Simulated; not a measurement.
# Phonon-limited resistivity of Cu3Au (Pm-3m), part 2 of 3

Aim: how strongly do electrons couple to phonons in Cu3Au (Pm-3m), and what resistivity does that give?

DFT PBE, scalar-relativistic, plane waves, PAW; PAW set soft_1.

So far. Step 2 (Relaxing cell and atoms): The largest force is now zero by symmetry and the largest stress component 0.025 GPa, small enough for phonons. The relaxed cell has a = 3.783 Å (conventional setting).

**3. Phonons by linear response: q 2×2×2, k 4×4×4**

Before any scattering is computed, the phonons show whether the structure is a minimum.

Input file input.yaml:

```yaml
crystal:
  lattice:
    - [3.7827407672, 0.0, 0.0]
    - [0.0, 3.7827407672, 0.0]
    - [0.0, 0.0, 3.7827407672]
  atoms:
    - { symbol: Cu, position: [0.0, 0.5, 0.5] }
    - { symbol: Cu, position: [0.5, 0.0, 0.5] }
    - { symbol: Cu, position: [0.5, 0.5, 0.0] }
    - { symbol: Au, position: [0.0, 0.0, 0.0] }
kpoints:
  mp_grid: { grid: [4, 4, 4] }
hamiltonian:
  xc: pbe
  pseudopotentials: { kind: paw, paw: { folder: soft_1 } }
scf:
  occupations: { method: methfessel_paxton, width: 0.2 }
output:
  eigenvalues: true
phonons:
  method: dfpt
  qmesh: [2, 2, 2]
  temperatures: { t_max: 1000, t_step: 50 }
  qpath:
    path:
      - [[0.0, 0.0, 0.0], [0.0, 0.5, 0.0], [0.5, 0.5, 0.0], [0.0, 0.0, 0.0], [0.5, 0.5, 0.5], [0.0, 0.5, 0.0]]
      - [[0.5, 0.5, 0.5], [0.5, 0.5, 0.0]]
    npoints: 10
```

Started as:

```console
> dft run input.yaml --threads 4 --pin off --max-ram 12288MiB --backend cpu --events-out ev --progress --plain --runs-dir out
```

Numbers of over 12 decimals in the logs are rounded to 6 here.

The program printed:

```text
[...]
Crystal: 4 atoms, lattice volume = 54.128 Å³
Basis set: ecut = 420 eV, 1021 PW (Γ), exchange–correlation on 54×54×54 points (8 copies of the dense FFT grid, shifted against one another)
Bands: 46, of which v1, the nominal top of the filled ones, is band 38 counted from 1 (37 counted from 0)
Symmetry: 48 space group operations
k-points: 10 of 64
[...]
SCF iter   1: F=—  HF=-33032.563935 eV  |F-HF|=—  |Δ(HF+E_count)|=         —  Δρ=1.86e-1  dr2=3.23e1  ethr=3.10e-3  ⟨swp⟩=5.7  Hψ=1479  notcnv=0
[...]
SCF iter  14: F=-33026.893662 eV  HF=-33026.893662 eV  |F-HF|=7.28e-12  |Δ(HF+E_count)|=    0.00e0  S|Δr|=    0.00e0  Δρ=5.66e-8  dr2=1.12e-12  ethr=1.00e-12  ⟨swp⟩=10.9  Hψ=2075  notcnv=0
SCF 1 converged in 14 iterations: F = -33026.893662 eV  dr2 = 1.12e-12
[...]
SCF iter   1: F=—  HF=-33026.893658 eV  |F-HF|=—  |Δ(HF+E_count)|=         —  Δρ=4.45e-7  dr2=5.13e-11  ethr=1.44e-8  ⟨swp⟩=3.0  Hψ=2729  notcnv=0
eigensolver tolerance schedule: the retry pair's looser diagonalisation over-reported the residual by 213001.24 of it (diagonalisation noise at 79.82 of the residual, at the tolerance the schedule requests for it); recorded, not acted on — ethr = c·dr2/N_el stays at c = 1.0e-1
[...]
SCF iter   2: F=—  HF=-33026.893662 eV  |F-HF|=—  |Δ(HF+E_count)|=   3.80e-6  S|Δr|=    0.00e0  Δρ=3.07e-7  dr2=2.36e-11  ethr=1.00e-12  ⟨swp⟩=2.8  Hψ=900  notcnv=0
SCF iter   3: F=-33026.893662 eV  HF=-33026.893662 eV  |F-HF|=7.28e-12  |Δ(HF+E_count)|=  7.28e-12  S|Δr|=    0.00e0  Δρ=1.43e-7  dr2=5.51e-12  ethr=1.00e-12  ⟨swp⟩=2.6  Hψ=1147  notcnv=0
SCF 2 converged in 3 iterations: F = -33026.893662 eV  dr2 = 5.51e-12
phonons: the bands overlap, so this run is a metal and interpolates without the dipole-dipole term. If the crystal is really an insulator or semiconductor, its LO-TO splitting is missing
NSCF: frozen V_eff on 10 k-points
[...]
DFPT response loops at q = (0, 0, 0) (fractional): preconditioner auto → Kerker (q_TF=auto, 2.887 Å⁻¹) (partly filled bands, converged f_vac=0.000); β = 1.00, the filter's whole step (`scf.mixing.beta` (0.50) is not read by the response loops under this deck's `scf.mixing.preconditioner`; to damp them name `kerker` or `kerker_dos`, under which they read `scf.mixing.beta`, and type it under 1.00, their step now; both keys bind the ground state too); Broyden in place of MSR1
[...]
SCF converged after 14 iterations
Stability not checked: this state was not tested for a lower state beside it, because cold or Methfessel-Paxton smearing, or corrected tetrahedra, fill the levels in a way that the test cannot read (fill_not_monotonic; see scf.lower_state_search)
Free energy (F): -33026.893662 eV
[...]
Internal energy: -33026.886876 eV  (E = F + TS)
E sigma→0 (E₀):  -33026.891965 eV
Entropy (-TS):   -0.006786 eV (-1.697 meV/atom)
Fermi energy:    17.185264 eV
[...]
--- Band table (eV; the first three rows and the last of 10) ---
  k-point 0: bands = [... 34 lower, 15.7532, 15.7532, 15.7532, 18.3937, 18.3937, 18.3937, 22.9252, 24.3920, ... 4 higher]
  k-point 1: bands = [... 34 lower, 15.4308, 15.6461, 15.7241, 15.7527, 20.0956, 20.0956, 23.6449, 24.1890, ... 4 higher]
  k-point 2: bands = [... 34 lower, 15.1775, 15.2650, 15.6464, 15.7523, 22.8161, 22.8161, 23.5554, 23.5554, ... 4 higher]
  k-point 9: bands = [... 34 lower, 15.5560, 15.5560, 16.1270, 16.1328, 16.1328, 16.1328, 19.4692, 21.0804, ... 4 higher]
--- Phonons (Γ-DFPT): 3 representative perturbations + reference (Σ response iterations 11) ---
  ASR residual: 5.486e-5 → 0.000e0 eV/Å²; symmetrization residual: 1.327e-5 eV/Å²
  ASR residual per site (eV/Å²): 3.32e-5 3.32e-5 3.32e-5 5.49e-5
  Γ frequencies (cm⁻¹): 0.00 0.00 0.00 116.30 116.30 116.30 163.81 163.81 163.81 205.81 205.81 205.81
--- Phonons (arbitrary-q DFPT): 4 irreducible q on the 2×2×2 mesh ---
  q = [0.0000, 0.0000, 0.0000] (star 1, of the zone-centre solve; hermiticity 2.99e-6, symmetrization 5.04e-13): 0.00 0.00 0.00 116.30 116.30 116.30 163.81 163.81 163.81 205.81 205.81 205.81
  q = [0.0000, 0.0000, -0.5000] (star 3, 7 solved perturbations in 171 linear systems a pass and spin channel, the states on 27 of 64 k-point pairs; hermiticity 1.30e-6, symmetrization 5.59e-13): 79.07 79.07 101.89 104.84 104.84 124.22 169.14 173.39 173.39 173.79 181.59 181.59
[...]
sum rule: each row above includes the acoustic sum rule's correction from the zone centre's row sums; it moved no ω² by more than (0.38 cm⁻¹)²
  mesh force constants: q→R imaginary residual 1.81e-17; ASR residual 5.486e-5 → 0.000e0 eV/Å²; symmetrization residual 6.217e-15 eV/Å²
  interpolated dispersion: 62 rows × 12 modes
  density of states and harmonic sums: on the 16×16×16 q-mesh, interpolated from the force constants of a 2×2×2 supercell (no non-analytic term)
  largest difference from the sums on the solved wave vectors: F 9.48e-2 eV, S 1.27e-4 and C_V 3.23e-5 eV/K
  zero-point energy: 0.101271 eV/cell   skipped modes (ω ≤ 0): 3   left out of the sums: 6.10e-5 of the cell's modes: C_V's classical limit lies that fraction below 3 k_B per atom; for a crystal, a wire or a layer, F and S can be off by more, and a phonons.interpolated_qmesh denser along its periods is the remedy for the sampling
```

Run time: 33 s. Hardware: 4 threads of Intel Xeon Platinum 8488C (Sapphire Rapids), shared host; peak memory 0.72 GiB; 1.9 min of CPU time.

The column dr2 measures how far the density is from self-consistency, as an energy; F and HF (Harris–Foulkes) agree once it is small.

Numbers from this step:

```
zero point energy                                                              : 0.1013 eV/cell
share of imaginary modes in the plain interpolation between solved wavevectors : 0
highest frequency, solved or plainly interpolated                              : 220.1 cm⁻¹
Debye temperature (second moment)                                              : 268 K
```

Solved on the 2×2×2 mesh alone; all other wavevectors are interpolated. The phonon branches at the labelled points (cm⁻¹):

| point | branch 1 | branch 2 | branch 3 | branch 4 | branch 9 | branch 10 | branch 11 | branch 12 |
| --- | --- | --- | --- | --- | --- | --- | --- | --- |
| Γ | 0 | 0 | 0 | 116 | 164 | 206 | 206 | 206 |
| halfway | 50 | 50 | 77 | 110 | 166 | 194 | 197 | 197 |
| X | 79 | 79 | 102 | 105 | 173 | 174 | 182 | 182 |
| halfway | 77 | 85 | 90 | 92 | 174 | 181 | 182 | 195 |
| M | 75 | 75 | 76 | 106 | 164 | 189 | 189 | 200 |
| halfway | 50 | 70 | 97 | 99 | 173 | 189 | 194 | 194 |
| Γ | 0 | 0 | 0 | 116 | 164 | 206 | 206 | 206 |
| halfway | 62 | 62 | 97 | 97 | 159 | 190 | 201 | 201 |
| R | 72 | 72 | 72 | 82 | 177 | 220 | 220 | 220 |
| halfway | 74 | 83 | 87 | 92 | 158 | 196 | 199 | 207 |
| X | 79 | 79 | 102 | 105 | 173 | 174 | 182 | 182 |
| jump to R | 72 | 72 | 72 | 82 | 177 | 220 | 220 | 220 |
| halfway | 75 | 75 | 79 | 89 | 168 | 208 | 208 | 211 |
| M | 75 | 75 | 76 | 106 | 164 | 189 | 189 | 200 |

Lowest modes at the softest wavevector of the mesh. Modes at q = (0.500, 0.500, 0.500), with each element's share of the kinetic energy:

| mode | frequency (cm⁻¹) | Cu % | Au % |
| --- | --- | --- | --- |
| 1 | 72.1 | 21 | 79 |
| 2 | 72.1 | 21 | 79 |
| 3 | 72.1 | 21 | 79 |
| 4 | 82.3 | 100 | 0 |
| 5 | 82.3 | 100 | 0 |
| 6 | 137.7 | 100 | 0 |

Displacements in mode 3 (72.1 cm⁻¹), the largest set to 1, in the home cell:
```
Cu1 0.00 0.64 0.36
Cu2 0.64 0.00 0.02
Cu3 0.36 0.02 0.00
Au4 0.03 0.56 1.00
```

Displacements in mode 6 (137.7 cm⁻¹), the largest set to 1, in the home cell:
```
Cu1  0.00 -0.24  1.00
Cu2  0.24  0.00  0.05
Cu3 -1.00 -0.05  0.00
Au4  0.00  0.00  0.00
```

Among the solved wavevectors the lowest mode, translations apart, is 72.1 cm⁻¹, so these are real on this k mesh.

**4. Coupling and resistivity: q 2×2×2, k 4×4×4, scattering 8×8×8**

The cheapest meshes give a first estimate and the cost of a run.

Edit input.yaml of step 3 so:

```diff
@@ -28 +28,6 @@
     npoints: 10
+  electrical_resistivity:
+    mesh: [8, 8, 8]
+    temperatures: [20.0, 50.0, 77.0, 100.0, 150.0, 200.0, 300.0, 400.0, 600.0, 800.0]
+  superconductivity: { mesh: [8, 8, 8], eliashberg_equations: false }
+  electron_occupations: "off"
```

The program printed:

```text
[...]
Crystal: 4 atoms, lattice volume = 54.128 Å³
Basis set: ecut = 420 eV, 1021 PW (Γ), exchange–correlation on 54×54×54 points (8 copies of the dense FFT grid, shifted against one another)
Bands: 46, of which v1, the nominal top of the filled ones, is band 38 counted from 1 (37 counted from 0)
Symmetry: 48 space group operations
k-points: 10 of 64
[...]
SCF iter   1: F=—  HF=-33032.563935 eV  |F-HF|=—  |Δ(HF+E_count)|=         —  Δρ=1.86e-1  dr2=3.23e1  ethr=3.10e-3  ⟨swp⟩=5.7  Hψ=1479  notcnv=0
[...]
SCF iter  14: F=-33026.893662 eV  HF=-33026.893662 eV  |F-HF|=7.28e-12  |Δ(HF+E_count)|=    0.00e0  S|Δr|=    0.00e0  Δρ=5.66e-8  dr2=1.12e-12  ethr=1.00e-12  ⟨swp⟩=10.9  Hψ=2075  notcnv=0
SCF 1 converged in 14 iterations: F = -33026.893662 eV  dr2 = 1.12e-12
[...]
SCF iter   3: F=-33026.893662 eV  HF=-33026.893662 eV  |F-HF|=7.28e-12  |Δ(HF+E_count)|=  7.28e-12  S|Δr|=    0.00e0  Δρ=1.43e-7  dr2=5.51e-12  ethr=1.00e-12  ⟨swp⟩=2.6  Hψ=1147  notcnv=0
SCF 2 converged in 3 iterations: F = -33026.893662 eV  dr2 = 5.51e-12
[...]
SCF iter   1: F=—  HF=-33032.563935 eV  |F-HF|=—  |Δ(HF+E_count)|=         —  Δρ=1.86e-1  dr2=3.23e1  ethr=3.10e-3  ⟨swp⟩=5.7  Hψ=1479  notcnv=0
[...]
SCF iter  14: F=-33026.893662 eV  HF=-33026.893662 eV  |F-HF|=1.46e-11  |Δ(HF+E_count)|=    0.00e0  S|Δr|=    0.00e0  Δρ=5.69e-8  dr2=1.13e-12  ethr=1.00e-12  ⟨swp⟩=2.0  Hψ=883  notcnv=0
SCF 3 converged in 14 iterations: F = -33026.893662 eV  dr2 = 1.13e-12
[...]
SCF converged after 14 iterations
[...]
Free energy (F): -33026.893662 eV
[...]
Internal energy: -33026.886876 eV  (E = F + TS)
E sigma→0 (E₀):  -33026.891965 eV
Entropy (-TS):   -0.006786 eV (-1.697 meV/atom)
Fermi energy:    17.185264 eV
[...]
--- Band table (eV; the first three rows and the last of 10) ---
  k-point 0: bands = [... 34 lower, 15.7532, 15.7532, 15.7532, 18.3937, 18.3937, 18.3937, 22.9252, 24.3920, ... 4 higher]
  k-point 1: bands = [... 34 lower, 15.4308, 15.6461, 15.7241, 15.7527, 20.0956, 20.0956, 23.6449, 24.1890, ... 4 higher]
  k-point 2: bands = [... 34 lower, 15.1775, 15.2650, 15.6464, 15.7523, 22.8161, 22.8161, 23.5554, 23.5554, ... 4 higher]
  k-point 9: bands = [... 34 lower, 15.5560, 15.5560, 16.1270, 16.1328, 16.1328, 16.1328, 19.4692, 21.0804, ... 4 higher]
[...]
ASR residual: 2.466e-5 → 0.000e0 eV/Å²; symmetrization residual: 3.124e-7 eV/Å²
  ASR residual per site (eV/Å²): 2.47e-5 2.47e-5 2.47e-5 2.06e-5
[...]
--- Phonons (arbitrary-q DFPT): 4 irreducible q on the 2×2×2 mesh ---
[...]
interpolated dispersion: 62 rows × 12 modes
[...]
--- Electrical resistivity: potentials and phonons of a 2×2×2 supercell ---
  scattering by harmonic phonons alone, with no dipole-dipole term; scattering by other electrons, impurities, surfaces and spin disorder is left out, and so is spin–orbit coupling
  the resistivity is that of a variational response, whose dependence on the energy is improved iteratively
  at the Fermi level of each mesh (of a tensor a third of its trace):
           mesh   spin    states/(eV spin)  plasma energy (eV)         λ      λ_tr    ħω_log (meV)
          8×8×8                     0.7268              5.2738    0.1752    0.1966          13.838
          4×4×4                     0.6116              3.6515    0.1640    0.1881          13.991
  resistivity on the deck's mesh, µΩ·cm:
     T (K)       trace/3  mesh converged            xx            yy            zz    lowest order   relaxation time
     20.00     2.0157e-2              no     2.0156e-2     2.0157e-2     2.0157e-2       3.8198e-2         2.2230e-2
     50.00     5.0910e-1              no     5.0910e-1     5.0910e-1     5.0910e-1       6.3734e-1         5.0790e-1
     77.00      1.3057e0              no      1.3057e0      1.3057e0      1.3057e0        1.4691e0          1.2955e0
    100.00      2.0370e0              no      2.0370e0      2.0370e0      2.0370e0        2.2083e0          2.0230e0
    150.00      3.5767e0              no      3.5767e0      3.5767e0      3.5767e0        3.7722e0          3.5593e0
    200.00      5.0312e0              no      5.0312e0      5.0312e0      5.0312e0        5.2688e0          5.0114e0
    300.00      7.7882e0              no      7.7882e0      7.7882e0      7.7882e0        8.1375e0          7.7638e0
    400.00      1.0414e1              no      1.0414e1      1.0414e1      1.0414e1        1.0910e1          1.0389e1
    600.00      1.5341e1              no      1.5341e1      1.5341e1      1.5341e1        1.6277e1          1.5335e1
    800.00      1.9886e1              no      1.9886e1      1.9886e1      1.9886e1        2.1447e1          1.9923e1
  mean free path at 20 K (of a tensor a third of its trace): 10613 nm by what each carries, 6849 by the Fermi surface alone
[...]
the resistivity times a path that all electrons share, by the Fermi surface of the deck's mesh alone (a third of the trace): 1.381e-15 Ω·m²
  not converged in the mesh (λ; λ_tr; the resistivity at 20 K by 81.68 %; the resistivity at 50 K by 104.58 %; the resistivity at 77 K by 102.20 %; the resistivity at 100 K by 101.63 %; the resistivity at 150 K by 101.69 %; the resistivity at 200 K by 102.27 %; the resistivity at 300 K by 103.99 %; the resistivity at 400 K by 106.12 %; the resistivity at 600 K by 111.06 %; the resistivity at 800 K by 116.52 %): betwe [...]
  vibrations of 8 cells: unjudged by the run; compare a larger repeat
  the changes of the potential over all sites missed a rigid shift's by 0.00 % (the site terms' by 0.02 %)
  between the force constants' wavevectors the phonons are obtained by Fourier interpolation alone: phonons.electron_occupations is off
--- Superconductivity: potentials and phonons of a 2×2×2 supercell ---
  pairing by harmonic phonons, in the closed forms alone; spin fluctuations are left out, and so is spin–orbit coupling
           mesh         λ    ħω_log (meV)  μ* declared at (meV)
          8×8×8    0.1752          13.838               15.936
          4×4×4    0.1640          13.991               15.846
  λ by the species' shares of the modes' patterns: Cu 0.1240, Au 0.0512
  transition temperature on the deck's mesh (K), isotropic and anisotropic, restricted to the Fermi surface (FSR) and over the full bandwidth (FBW), and the last with the density of states resolved in a narrower window:
        μ*   McMillan   Allen–Dynes      iso. FSR      iso. FBW    aniso. FSR    aniso. FBW  narrow window
      0.08      0.000         0.000             -             -             -             -              -
      0.10      0.000         0.000             -             -             -             -              -
      0.12      0.000         0.000             -             -             -             -              -
      0.13      0.000         0.000             -             -             -             -              -
      0.14      0.000         0.000             -             -             -             -              -
      0.16          -             -             -             -             -             -              -
      0.20          -             -             -             -             -             -              -
  not judged without the Eliashberg equations: between neighbouring meshes, the two finest first, λ moves by 6.39 %
  vibrations of 8 cells: unjudged by the run; compare a larger repeat
[...]
```

Elapsed: 58 s, on 4 threads; peak memory 0.95 GiB; 3.4 min of CPU time.

This step gave:

- resistivity at 300 K: 7.788 μΩ cm
- coupling constant λ: 0.1752
- density of states at the Fermi level: 0.7268 states/eV a spin and cell
- log mean phonon energy ħω_log: 13.84 meV
- transport coupling constant λ_tr: 0.1966, 0.1966, 0.1966 (xx, yy, zz)
- Drude plasma energy: 5.274, 5.274, 5.274 eV (xx, yy, zz)
- resistivity times mean free path: 13.81, 13.81, 13.81 × 10⁻¹⁶ Ω m² (xx, yy, zz)
- second-moment phonon energy ħω₂: 15.94 meV

Resistivity, by row:

| T (K) | ρ_xx (μΩ cm) | ρ_yy | ρ_zz | ρ by Ziman's lowest order, mean | ρ by relaxation times, mean | within 2 % of the coarser mesh |
| --- | --- | --- | --- | --- | --- | --- |
| 20 | 0.02016 | 0.02016 | 0.02016 | 0.0382 | 0.02223 | no |
| 50 | 0.5091 | 0.5091 | 0.5091 | 0.6373 | 0.5079 | no |
| 77 | 1.306 | 1.306 | 1.306 | 1.469 | 1.295 | no |
| 100 | 2.037 | 2.037 | 2.037 | 2.208 | 2.023 | no |
| 150 | 3.577 | 3.577 | 3.577 | 3.772 | 3.559 | no |
| 200 | 5.031 | 5.031 | 5.031 | 5.269 | 5.011 | no |
| 300 | 7.788 | 7.788 | 7.788 | 8.138 | 7.764 | no |
| 400 | 10.41 | 10.41 | 10.41 | 10.91 | 10.39 | no |
| 600 | 15.34 | 15.34 | 15.34 | 16.28 | 15.34 | no |
| 800 | 19.89 | 19.89 | 19.89 | 21.45 | 19.92 | no |

By its own test the run is not converged in the mesh. λ = 0.175 and 7.79 μΩ cm at 300 K. The run's own test puts 104 % between its two finest meshes on the component of the resistivity at 300 K that moves most, so it is not converged.

**5. Resistivity: q 2×2×2, k 6×6×6, scattering 8×8×8**

The next rung changes the k mesh of the density and its response; the phonon self-energy between the q points, now taken in.

Edit input.yaml of step 4 so:

```diff
@@ -11,3 +11,3 @@
 kpoints:
-  mp_grid: { grid: [4, 4, 4] }
+  mp_grid: { grid: [6, 6, 6] }
 hamiltonian:
@@ -31,3 +31,2 @@
     temperatures: [20.0, 50.0, 77.0, 100.0, 150.0, 200.0, 300.0, 400.0, 600.0, 800.0]
-  superconductivity: { mesh: [8, 8, 8], eliashberg_equations: false }
-  electron_occupations: "off"
+  superconductivity: { mesh: [8, 8, 8] }
```

The program printed:

```text
[...]
Crystal: 4 atoms, lattice volume = 54.128 Å³
Basis set: ecut = 420 eV, 1021 PW (Γ), exchange–correlation on 54×54×54 points (8 copies of the dense FFT grid, shifted against one another)
Bands: 46, of which v1, the nominal top of the filled ones, is band 38 counted from 1 (37 counted from 0)
Symmetry: 48 space group operations
k-points: 20 of 216
[...]
not converged in the mesh (λ): between neighbouring meshes, the two finest first, λ moves by 6.98 % and the anisotropic transition temperature over the full bandwidth at μ* = 0.13 by nothing (neither mesh has one); converged means that the two finest part by at most 2.00 % and 5.00 %
  vibrations of 8 cells: unjudged by the run; compare a larger repeat
[...]
[key lines of the parts left out:]
SCF converged after 13 iterations
Free energy (F): -33026.916413 eV
Fermi energy:    17.179218 eV
```

It took 3.8 min on 4 threads; peak memory 4.4 GiB.

This step gave:

```yaml
zero_point_energy: 0.1003 eV/cell
highest_frequency_solved_or_plainly_interpolated: 218.4 cm⁻¹
debye_temperature_second_moment: 265 K
resistivity_at_300_k: 8.016 μΩ cm
coupling_constant_lambda: 0.1801
density_of_states_at_the_fermi_level: 0.7333 states/eV a spin and cell
log_mean_phonon_energy_omega_log: 13.49 meV
transport_coupling_constant_lambda_tr: 0.2029, 0.2029, 0.2029 (xx, yy, zz)
drude_plasma_energy: 5.269, 5.269, 5.269 eV (xx, yy, zz)
resistivity_times_mean_free_path: 13.78, 13.78, 13.78 × 10⁻¹⁶ Ω m² (xx, yy, zz)
second_moment_phonon_energy_omega: 15.73 meV
```

By its own test the run is not converged in the mesh. λ = 0.180 and 8.02 μΩ cm at 300 K, against 0.175 and 7.79 in the run with q 2×2×2, k 4×4×4, scattering 8×8×8 (+2.8 % and +2.9 %). The run's own test puts 104 % between its two finest meshes on the component of the resistivity at 300 K that moves most, more than that change; on the next coarser mesh the mean ρ changes by +3.0 % between the two runs, against +2.9 % on the finest.

(Continued in part 3 of 3.)

[Logs are printed without paths, hosts, clocks, repeated set-up lines and the standing remarks that a program may print on its own settings, such as how far it seeks lower states.]

[Hosts, paths, dates, database ids (printed as entryN), source tags and the programs' standing remarks are cut or masked in the printed files.]
